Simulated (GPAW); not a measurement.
# Ti K edge of the forms of TiZnO3

How far does the Ti K near-edge structure depend on which form of TiZnO3 is probed?

Each spectrum comes from a core-hole supercell calculation (GPAW, LDA, full core hole (charged cell), supercells with 5.1 to 5.6 Å between holes, Gaussian full width 0.94 eV up to 4 eV, rising linearly to 3.5 eV at 25 eV). Logs are left out.

### 1. The absorbers

| crystal | absorber's surroundings | formal state | own zero (eV) | rising edge (eV) | first and strongest maxima up to 30 eV above its own zero, eV (height) |
| --- | --- | --- | --- | --- | --- |
| TiZnO3 (R3c) | 3 O at 1.87 Å and 3 O at 2.16 Å (distorted octahedral, site symmetry 3) | 4 | 4948.6 | 4960.3 | 2.0 eV (0.54), 4.7 eV (0.37), 14.2 eV (2.22), 18.1 eV (2.62) and 23.5 eV (1.43) |
| TiZnO3 (R-3) | 3 O at 1.89 Å and 3 O at 2.11 Å (distorted octahedral, site symmetry 3) | 4 | 4948.7 | 4959.6 | 0.1 eV (0.11), 2.2 eV (0.50), 5.9 eV (0.23), 14.0 eV (2.17) and 19.5 eV (2.77) |

Volume per atom: 10.65 Å³ (R3c) and 10.70 Å³ (R-3).

The rising edge is the photon energy at which the scaled intensity last rises through 0.6 before the main maximum (total-energy differences plus the lowest empty eigenvalue of the charged cell, less 22.7 eV, the free-atom term for the hole's spin); it carries a common error. In the free atom LDA prices this hole about 13 eV below PBE, which is itself good to a few eV.

### 2. The spectra

Energy from 4948.6 eV, the lowest zero; each curve has a mean of 1 over its first 20 eV:

```
E (eV)  TiZnO3 R3c  TiZnO3 R-3
 -2.00        0.00        0.00
 -1.25        0.00        0.00
 -0.50        0.01        0.03
  0.25        0.07        0.11
  1.00        0.10        0.04
  1.75        0.51        0.32
  2.50        0.42        0.45
  3.25        0.15        0.10
  4.00        0.17        0.15
  4.75        0.36        0.15
  5.50        0.15        0.18
  6.25        0.04        0.21
  7.00        0.05        0.12
  7.75        0.20        0.25
  8.50        0.34        0.42
  9.25        0.34        0.52
 10.00        0.34        0.54
 10.75        0.39        0.58
 11.50        0.55        0.76
 12.25        1.02        1.18
 13.00        1.69        1.78
 13.75        2.14        2.14
 14.50        2.20        2.11
 15.25        2.04        1.87
 16.00        2.00        1.69
 16.75        2.23        1.70
 17.50        2.53        1.93
 18.25        2.61        2.31
 19.00        2.39        2.67
 19.75        1.99        2.75
 20.50        1.61        2.48
 21.25        1.37        2.05
 22.00        1.32        1.70
 22.75        1.38        1.48
 23.50        1.43        1.35
 24.25        1.37        1.24
 25.00        1.24        1.16
 25.75        1.09        1.09
 26.50        0.96        1.07
 27.25        0.90        1.09
 28.00        0.90        1.13
 28.75        0.96        1.20
 29.50        1.08        1.27
 30.25        1.23        1.33
 31.00        1.38        1.38
 31.75        1.47        1.42
```

### 3. Reading

After the best relative shift (up to 4 eV allowed) the shapes differ by 20 % r.m.s. (of the curve's own r.m.s. level). Between 0 and 30 eV on the axis shown, they part most near 20.4 eV, where TiZnO3 (R-3) is higher by 0.9. The rising edges span 0.7 eV, lowest for TiZnO3 (R-3). The computed edges of the forms differ. How much of a difference is left by the finite cells wasn't tested for these crystals. A K edge sees empty p states. The weak features of the first eV are p character mixed into the empty d bands; the main 4p edge lies above them.

Quadrupole 1s→3d transitions, which feed the pre-edge, are not in the dipole spectrum. Lifetime broadening is put in by hand, and intensities beyond about 20 eV depend on it. Meshes are coarse enough for small ripples in TiZnO3 (R3c) and TiZnO3 (R-3). All cells keep the holes under 6.5 Å apart, so shapes are probably not fully converged. The structures are entries of the Materials Project (computed), used as given.

Measured cost of this study's runs, whether or not they are used above (GPAW, LDA, TiZnO3, cutoff 500 eV), on shared hosts:

| run | atoms | k-mesh | spectrum's k-mesh | empty bands | core hole | hardware | wall time |
| --- | --- | --- | --- | --- | --- | --- | --- |
| SCF | 10 | 6×6×6 | – | – | – | 4 MPI ranks of Arm Neoverse V2 | 2 min |
| SCF | 30 | 4×3×3 | – | – | – | 4 MPI ranks of Arm Neoverse V2 | 5.7 min |
| core-level spectrum | 30 | 4×3×3 | 4×3×3 | 223 | FCH | 4 MPI ranks of Arm Neoverse V2 | 16 min |
| SCF | 10 | 6×6×6 | – | – | – | 4 MPI ranks of Intel Xeon 6975P-C (Granite Rapids) | 2.1 min |
| SCF | 10 | 5×5×5 | – | – | – | 4 MPI ranks of Intel Xeon 6975P-C (Granite Rapids) | 75 s |
| core-level spectrum | 10 | 5×5×5 | 6×6×6 | 76 | FCH | 4 MPI ranks of Intel Xeon 6975P-C (Granite Rapids) | 3.6 min |

[Logs are printed without paths, hosts, clocks, repeated set-up lines and the standing remarks that a program may print on its own settings, such as how far it seeks lower states.]

[Hosts, paths, dates, database ids (printed as entryN), source tags and the programs' standing remarks are cut or masked in the printed files.]
